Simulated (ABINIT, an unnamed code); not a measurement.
# Iridium (Fm-3m): phonons and their coupling to the electrons, part 4 of 6

Wanted: the coupling constant λ of Iridium (Fm-3m) at ambient pressure.

ABINIT 10.8.3; DFT PBE, scalar-relativistic, plane waves, PseudoDojo norm-conserving pseudopotentials.

So far. Step 7 (Interpolated phonon bands): All branches are real along the path. Step 8 (Density of states): At 300 K the heat capacity has reached 96 % of the Dulong-Petit value. The relaxed cell has a = 3.867 Å (conventional setting).

The database entry behind the starting cell differs from later determinations by our own check (0.1 to 0.3 % short, probably kX units), so it need not match the best structure at ambient conditions.

### 10. Electron-phonon sums

The double-delta sum over the Fermi surface is done by tetrahedra, which need no width.

The input, eph.abi:

```
# electron-phonon driver
optdriver 7
eph_task 1
getwfk_filepath "nscfo_WFK"
getddb_filepath "all_DDB"
getdvdb_filepath "all_DVDB"
ddb_ngqpt 6 6 6
eph_intmeth 2
eph_fsewin 0.15
symdynmat 0
dipdip 0
dipquad 0
quadquad 0
ph_ngqpt 18 18 18
ph_nqshift 1
ph_qshift 0.0 0.0 0.0
ph_intmeth 1
ph_smear 3.0 meV
ph_ndivsm 8
ph_nqpath 3
ph_qpath 
    0.0 0.0 0.0
    0.5 0.0 0.5
    0.625 0.25 0.625
prtphdos 0

# basis, mesh and filling
ecut 30.0
ngkpt 24 24 24
nshiftk 1
shiftk 0.0 0.0 0.0
istwfk *1
occopt 7
tsmear 0.01
nband 15
nstep 100
diemac 1000000.0
prtebands 0
prtgsr 0

# cell and atoms
acell 3*1.0 Angstrom
rprim 
    0.0 1.933734599 1.933734599
    1.933734599 0.0 1.933734599
    1.933734599 1.933734599 0.0
ntypat 1
znucl 77
natom 1
typat 1
xred 
    0.0 0.0 0.0
pp_dirpath "./pseudo"
pseudos "Ir.upf"
```

The run is started by

```console
> mrgdv merge all_DVDB dfpt_gammao_POT1 dfpt_qo_DS10_POT1 dfpt_qo_DS10_POT2 dfpt_qo_DS10_POT3 dfpt_qo_DS11_POT1 dfpt_qo_DS11_POT3 dfpt_qo_DS12_POT1 dfpt_qo_DS13_POT1 dfpt_qo_DS13_POT2 dfpt_qo_DS14_POT1 dfpt_qo_DS14_POT2 dfpt_qo_DS14_POT3 dfpt_qo_DS15_POT1 dfpt_qo_DS15_POT2 dfpt_qo_DS1_POT1 dfpt_qo_DS1_POT2 dfpt_qo_DS2_POT1 dfpt_qo_DS2_POT2 dfpt_qo_DS3_POT1 dfpt_qo_DS3_POT2 dfpt_qo_DS4_POT1 dfpt_qo_DS5_POT1 dfpt_qo_DS5_POT2 dfpt_qo_DS5_POT3 dfpt_qo_DS6_POT1 dfpt_qo_DS6_POT2 dfpt_qo_DS6_POT3 dfpt_qo_DS7_POT1 dfpt_qo_DS7_POT2 dfpt_qo_DS7_POT3 dfpt_qo_DS8_POT1 dfpt_qo_DS8_POT3 dfpt_qo_DS9_POT1
> OMP_NUM_THREADS=1 mpirun -n 16 abinit eph.abi > eph.log
```

eph.abo, the main output file:

```text
[banners, grids, parts of the stress and lines that vanish by symmetry left out]
- input  file    -> eph.abi
- output file    -> eph.abo
- root for input  files -> ephi
- root for output files -> epho

 Symmetries : space group Fm -3 m (#225); Bravais cF (face-center cubic)
================================================================================
 Values of the parameters that define the memory need of the present run
     intxc =       0    ionmov =       0      iscf =       7    lmnmax =       8
     lnmax =       8     mgfft =      27  mpssoang =       4    mqgrid =    3001
     natom =       1  nloc_mem =       1    nspden =       1   nspinor =       1
    nsppol =       1      nsym =      48    n1xccc =    2501    ntypat =       1
    occopt =       7   xclevel =       2
-    mband =          15        mffmem =           1         mkmem =          26
       mpw =         785          nfft =       19683          nkpt =         413
================================================================================
================================================================================

--------------------------------------------------------------------------------
------------- Echo of variables that govern the present computation ------------
--------------------------------------------------------------------------------
-
- outvars: echo of selected default values
-   iomode0 =  0 , fftalg0 =312 , wfoptalg0 =  0
-
- outvars: echo of global parameters not present in the input file
-  max_nthreads =    1
-
 -outvars: echo values of preprocessed input variables --------
            acell      1.8897261259E+00  1.8897261259E+00  1.8897261259E+00 Bohr
              amu      1.92220000E+02
        ddb_ngqpt        6    6    6
           dipdip           0
          dipquad           0
             ecut      3.00000000E+01 Hartree
       eph_fsewin      1.50000000E-01 Hartree
-          fftalg         312
           istwfk        1    0    0    0    0    0    0    0    0    0
                         0    0    1    0    0    0    0    0    0    0
                         0    0    0    0    0    0    0    0    0    0
                         0    0    0    0    0    0    0    0    0    0
                         0    0    0    0    0    0    0    0    0    0
                       outvar_i_n : Printing only first  50 k-points.
              ixc     -101130
              kpt      0.00000000E+00  0.00000000E+00  0.00000000E+00
                       4.16666667E-02  0.00000000E+00  0.00000000E+00
                       8.33333333E-02  0.00000000E+00  0.00000000E+00
                       1.25000000E-01  0.00000000E+00  0.00000000E+00
                       [...]
                       outvar_i_n : Printing only first  50 k-points.
         kptrlatt       24    0    0      0   24    0      0    0   24
          kptrlen      1.24028638E+02
P           mkmem          26
            natom           1
            nband          15
            ngfft          27      27      27
             nkpt         413
            nstep         100
             nsym          48
           ntypat           1
              occ      2.000000  2.000000  2.000000  2.000000  2.000000  2.000000
                       2.000000  2.000000  1.000000  0.000000  0.000000  0.000000
                       0.000000  0.000000  0.000000
                       2.000000  2.000000  2.000000  2.000000  2.000000  2.000000
                       [...]
                       prtocc : prtvol=0, do not print more k-points.
           occopt           7
        optdriver           7
       ph_intmeth        1
        ph_ndivsm           8
         ph_ngqpt       18   18   18
        ph_nqpath           3
         ph_smear      1.10247967E-04 Hartree
        prtebands           0
           prtgsr           0
         prtphdos           0
         quadquad           0
            rprim      0.0000000000E+00  1.9337345990E+00  1.9337345990E+00
                       1.9337345990E+00  0.0000000000E+00  1.9337345990E+00
                       1.9337345990E+00  1.9337345990E+00  0.0000000000E+00
          spgroup         225
        symdynmat        0
           symrel      1  0  0   0  1  0   0  0  1      -1  0  0   0 -1  0   0  0 -1
                       0 -1  1   0 -1  0   1 -1  0       0  1 -1   0  1  0  -1  1  0
                      -1  0  0  -1  0  1  -1  1  0       1  0  0   1  0 -1   1 -1  0
                       0  1 -1   1  0 -1   0  0 -1       0 -1  1  -1  0  1   0  0  1
                       [...]
            typat      1
              wtk        0.00007    0.00058    0.00058    0.00058    0.00058    0.00058
                         0.00058    0.00058    0.00058    0.00058    0.00058    0.00058
                         0.00029    0.00043    0.00174    0.00174    0.00174    0.00174
                         0.00174    0.00174    0.00174    0.00174    0.00174    0.00174
                       [...]
                       outvars : Printing only first  50 k-points.
            znucl       77.00000

================================================================================

 chkinp: Checking input parameters for consistency.

================================================================================
== DATASET  1 ==================================================================
-   mpi_nproc: 16, omp_nthreads: 1 (-1 if OMP is not activated)

--- !DatasetInfo
iteration_state: {dtset: 1, }
dimensions: {natom: 1, nkpt: 413, mband: 15, nsppol: 1, nspinor: 1, nspden: 1, mpw: 785, }
cutoff_energies: {ecut:  30.0, pawecutdg:  -1.0, }
electrons: {nelect:   1.70000000E+01, charge:   0.00000000E+00, occopt:   7.00000000E+00, tsmear:   1.00000000E-02, }
meta: {optdriver: 7, eph_task: 1, }
...

 mkfilename: getwfk from: nscfo_WFK

 mkfilename: getddb from: all_DDB

 mkfilename: getdvdb from: all_DVDB

- Reading GS states from WFK file: nscfo_WFK
- Reading DDB from file: all_DDB
- Reading DVDB from file: all_DVDB

  ==== Info on the Cryst% object ====
 Real(R)+Recip(G) space primitive vectors, cartesian coordinates (Bohr,Bohr^-1):
 R(1)=  0.0000000  3.6542288  3.6542288  G(1)= -0.1368278  0.1368278  0.1368278
 R(2)=  3.6542288  0.0000000  3.6542288  G(2)=  0.1368278 -0.1368278  0.1368278
 R(3)=  3.6542288  3.6542288  0.0000000  G(3)=  0.1368278  0.1368278 -0.1368278
 Unit cell volume ucvol=  9.7592670E+01 bohr^3
 Angles (23,13,12)=  6.00000000E+01  6.00000000E+01  6.00000000E+01 degrees
 Time-reversal symmetry is present
 Reduced atomic positions [iatom, xred, symbol]:
    1)    0.0000000  0.0000000  0.0000000  Ir

 DDB file with 16 blocks has been read.
- Cannot find dielectric tensor and Born effective charges in DDB file: all_DDB
 Values initialized with zeros.
- Cannot find quadrupole tensor in DDB file: all_DDB
 Values initialized with zeros.
       Homogeneous q point set in the B.Z.
 Grid q points  :      216
 greater than 80, so only write 20 of them
  1)   0.00000000E+00  0.00000000E+00  0.00000000E+00
  2)   1.66666667E-01  0.00000000E+00  0.00000000E+00
  3)   3.33333333E-01  0.00000000E+00  0.00000000E+00
  4)   5.00000000E-01  0.00000000E+00  0.00000000E+00
  5)  -3.33333333E-01  0.00000000E+00  0.00000000E+00
  6)  -1.66666667E-01  0.00000000E+00  0.00000000E+00
  7)   0.00000000E+00  1.66666667E-01  0.00000000E+00
  8)   1.66666667E-01  1.66666667E-01  0.00000000E+00
  9)   3.33333333E-01  1.66666667E-01  0.00000000E+00
 10)   5.00000000E-01  1.66666667E-01  0.00000000E+00
 11)  -3.33333333E-01  1.66666667E-01  0.00000000E+00
 12)  -1.66666667E-01  1.66666667E-01  0.00000000E+00
 13)   0.00000000E+00  3.33333333E-01  0.00000000E+00
 14)   1.66666667E-01  3.33333333E-01  0.00000000E+00
 15)   3.33333333E-01  3.33333333E-01  0.00000000E+00
 16)   5.00000000E-01  3.33333333E-01  0.00000000E+00
 17)  -3.33333333E-01  3.33333333E-01  0.00000000E+00
 18)  -1.66666667E-01  3.33333333E-01  0.00000000E+00
 19)   0.00000000E+00  5.00000000E-01  0.00000000E+00
 20)   1.66666667E-01  5.00000000E-01  0.00000000E+00

 The interatomic forces have been obtained

--- Pseudopotential description ------------------------------------------------
- pspini: atom type   1  psp file is ./pseudo/Ir.upf

   4.70446538E+02                                ecore*ucvol(ha*bohr**3)
--------------------------------------------------------------------------------

 Linear tetrahedron method.
 Mesh step:  10.0 (meV) with npts: 13450
 From emin: -83.0 to emax:  51.5 (eV)
 Number of k-points in the IBZ: 413
 Fermi level:   1.74623710E+01 (eV)
 Total electron DOS at Fermi level in states/eV:   9.35973917E-01
 Total number of electrons at eF:   17.0

- Writing electron DOS to file: epho_EDOS

 ==== Fermi surface info ====
 FS integration done with tetrahedron method
 Total number of k-points in the full mesh: 13824
 For spin: 1
    Number of BZ k-points close to the Fermi surface: 13824 [100.0 %]
    Maximum number of bands crossing the Fermi level: 5
    min band: 6
    Max band: 10

 q-point =    0.000000E+00    0.000000E+00    0.000000E+00
 Mode number    Frequency (Ha)  Linewidth (Ha)  Lambda(q,n)
    1        0.000000E+00    0.000000E+00    0.000000E+00
    2        0.000000E+00    0.000000E+00    0.000000E+00
    3        0.000000E+00    0.000000E+00    0.000000E+00

 q-point =    1.666667E-01    0.000000E+00    0.000000E+00
 Mode number    Frequency (Ha)  Linewidth (Ha)  Lambda(q,n)
    1        3.108640E-04    4.115705E-07    5.322787E-02
    2        3.108640E-04    4.114584E-07    5.321337E-02
    3        5.762395E-04    1.165364E-06    4.386229E-02

 q-point =    3.333333E-01    0.000000E+00    0.000000E+00
 Mode number    Frequency (Ha)  Linewidth (Ha)  Lambda(q,n)
    1        4.461918E-04    3.115648E-06    1.955874E-01
    2        4.461918E-04    3.102500E-06    1.947620E-01
    3        8.366269E-04    7.368354E-06    1.315656E-01

 q-point =    5.000000E-01    0.000000E+00    0.000000E+00
 Mode number    Frequency (Ha)  Linewidth (Ha)  Lambda(q,n)
    1        5.184242E-04    3.897626E-06    1.812447E-01
    2        5.184242E-04    3.887723E-06    1.807842E-01
    3        8.817383E-04    4.970411E-06    7.990033E-02

 q-point =    1.666667E-01    1.666667E-01    0.000000E+00
 Mode number    Frequency (Ha)  Linewidth (Ha)  Lambda(q,n)
    1        3.965123E-04    6.064248E-07    4.820580E-02
    2        3.965123E-04    6.100391E-07    4.849311E-02
[...]
q-point =    3.333333E-01    1.666667E-01    0.000000E+00
 Mode number    Frequency (Ha)  Linewidth (Ha)  Lambda(q,n)
[...]
q-point =    5.000000E-01    1.666667E-01    0.000000E+00
 Mode number    Frequency (Ha)  Linewidth (Ha)  Lambda(q,n)
[...]
q-point =   -3.333333E-01    1.666667E-01    0.000000E+00
 Mode number    Frequency (Ha)  Linewidth (Ha)  Lambda(q,n)
[...]
q-point =   -1.666667E-01    1.666667E-01    0.000000E+00
 Mode number    Frequency (Ha)  Linewidth (Ha)  Lambda(q,n)
[...]
q-point =    3.333333E-01    3.333333E-01    0.000000E+00
 Mode number    Frequency (Ha)  Linewidth (Ha)  Lambda(q,n)
[...]
q-point =    5.000000E-01    3.333333E-01    0.000000E+00
 Mode number    Frequency (Ha)  Linewidth (Ha)  Lambda(q,n)
[...]
q-point =   -3.333333E-01    3.333333E-01    0.000000E+00
 Mode number    Frequency (Ha)  Linewidth (Ha)  Lambda(q,n)
[...]
q-point =    5.000000E-01    5.000000E-01    0.000000E+00
 Mode number    Frequency (Ha)  Linewidth (Ha)  Lambda(q,n)
[...]
q-point =    5.000000E-01    3.333333E-01    1.666667E-01
 Mode number    Frequency (Ha)  Linewidth (Ha)  Lambda(q,n)
[...]
3        8.102957E-04    5.545229E-06    1.055524E-01

 q-point =   -3.333333E-01    3.333333E-01    1.666667E-01
 Mode number    Frequency (Ha)  Linewidth (Ha)  Lambda(q,n)
    1        6.779162E-04    1.020948E-05    2.776434E-01
    2        6.856841E-04    4.989953E-06    1.326429E-01
    3        7.661682E-04    8.172402E-06    1.739952E-01

 q-point =   -3.333333E-01    5.000000E-01    1.666667E-01
 Mode number    Frequency (Ha)  Linewidth (Ha)  Lambda(q,n)
    1        6.983488E-04    9.463419E-06    2.425152E-01
    2        7.228681E-04    5.925794E-06    1.417308E-01
    3        7.922611E-04    7.583083E-06    1.509888E-01

 lambda=   0.4094

== END DATASET(S) ==============================================================
================================================================================

 -outvars: echo values of variables after computation
            acell      1.8897261259E+00  1.8897261259E+00  1.8897261259E+00 Bohr
           etotal      0.0000000000E+00
            fcart      0.0000000000E+00  0.0000000000E+00  0.0000000000E+00
           strten      0.0000000000E+00  0.0000000000E+00  0.0000000000E+00
================================================================================
```

Read from the output:

* electron-phonon coupling constant: 0.4094
* density of states at the Fermi level: 0.9360 states/eV/cell
* logarithmic mean frequency weighted by the coupling: 208.9 K

Couplings of single modes at the solved wavevectors; frequencies and widths converted from Hartree. Mode couplings, the first 40 of 45 rows:

| q (fractions) | mode | frequency (cm⁻¹) | lambda | linewidth (GHz) |
| --- | --- | --- | --- | --- |
| 0.1667 0 0 | 1 | 68.2 | 0.0532 | 2.71 |
| 0.1667 0 0 | 2 | 68.2 | 0.0532 | 2.71 |
| 0.1667 0 0 | 3 | 126.5 | 0.0439 | 7.67 |
| 0.3333 0 0 | 1 | 97.9 | 0.1956 | 20.5 |
| 0.3333 0 0 | 2 | 97.9 | 0.1948 | 20.41 |
| 0.3333 0 0 | 3 | 183.6 | 0.1316 | 48.48 |
| 0.5 0 0 | 1 | 113.8 | 0.1812 | 25.65 |
| 0.5 0 0 | 2 | 113.8 | 0.1808 | 25.58 |
| 0.5 0 0 | 3 | 193.5 | 0.0799 | 32.7 |
| 0.1667 0.1667 0 | 1 | 87 | 0.0482 | 3.99 |
| 0.1667 0.1667 0 | 2 | 87 | 0.0485 | 4.01 |
| 0.1667 0.1667 0 | 3 | 135.7 | 0.0259 | 5.22 |
| 0.3333 0.1667 0 | 1 | 112.2 | 0.0989 | 13.6 |
| 0.3333 0.1667 0 | 2 | 133.4 | 0.0256 | 4.97 |
| 0.3333 0.1667 0 | 3 | 172.4 | 0.0819 | 26.6 |
| 0.5 0.1667 0 | 1 | 126.6 | 0.1161 | 20.33 |
| 0.5 0.1667 0 | 2 | 137.9 | 0.1944 | 40.38 |
| 0.5 0.1667 0 | 3 | 185 | 0.1309 | 48.99 |
| -0.3333 0.1667 0 | 1 | 118.7 | 0.1623 | 24.97 |
| -0.3333 0.1667 0 | 2 | 137.3 | 0.1627 | 33.55 |
| -0.3333 0.1667 0 | 3 | 182.6 | 0.1316 | 47.96 |
| -0.1667 0.1667 0 | 1 | 106.4 | 0.021 | 2.6 |
| -0.1667 0.1667 0 | 2 | 120.9 | 0.0358 | 5.72 |
| -0.1667 0.1667 0 | 3 | 160.1 | 0.0844 | 23.64 |
| 0.3333 0.3333 0 | 1 | 128 | 0.148 | 26.5 |
| 0.3333 0.3333 0 | 2 | 128 | 0.145 | 25.97 |
| 0.3333 0.3333 0 | 3 | 186.6 | 0.1099 | 41.83 |
| 0.5 0.3333 0 | 1 | 134.5 | 0.206 | 40.71 |
| 0.5 0.3333 0 | 2 | 154.8 | 0.1872 | 49.03 |
| 0.5 0.3333 0 | 3 | 182.7 | 0.1376 | 50.18 |
| -0.3333 0.3333 0 | 1 | 122.6 | 0.2756 | 45.28 |
| -0.3333 0.3333 0 | 2 | 152.2 | 0.2282 | 57.77 |
| -0.3333 0.3333 0 | 3 | 160.5 | 0.2476 | 69.66 |
| 0.5 0.5 0 | 1 | 141.3 | 0.0749 | 16.34 |
| 0.5 0.5 0 | 2 | 141.3 | 0.0749 | 16.34 |
| 0.5 0.5 0 | 3 | 191.1 | 0.2794 | 111.5 |
| 0.5 0.3333 0.1667 | 1 | 144.5 | 0.1102 | 25.16 |
| 0.5 0.3333 0.1667 | 2 | 149.6 | 0.0529 | 12.94 |
| 0.5 0.3333 0.1667 | 3 | 177.8 | 0.1056 | 36.49 |
| -0.3333 0.3333 0.1667 | 1 | 148.8 | 0.2776 | 67.18 |

ω_log is not in the output file: it is worked out here from the mode couplings with the weights of the stars. The run also writes an interpolated α²F; it is smeared by 3 meV, which distorts soft spectra, and is not used here.

λ sums to 0.41 on the q mesh, where the acoustic modes at Γ count as zero; the strongest single coupling, 0.28, is that of mode 3 at q = (0.5 0.5 0) (the Gaussian sums give totals of 0.42 and 0.42).

(Continued in part 5 of 6.)

[Host names and launcher messages were left out of these logs when they were recorded.]

[Logs are printed without paths, hosts, clocks, repeated set-up lines and the standing remarks that a program may print on its own settings, such as how far it seeks lower states.]

[Hosts, paths, dates, database ids (printed as entryN), source tags and the programs' standing remarks are cut or masked in the printed files.]
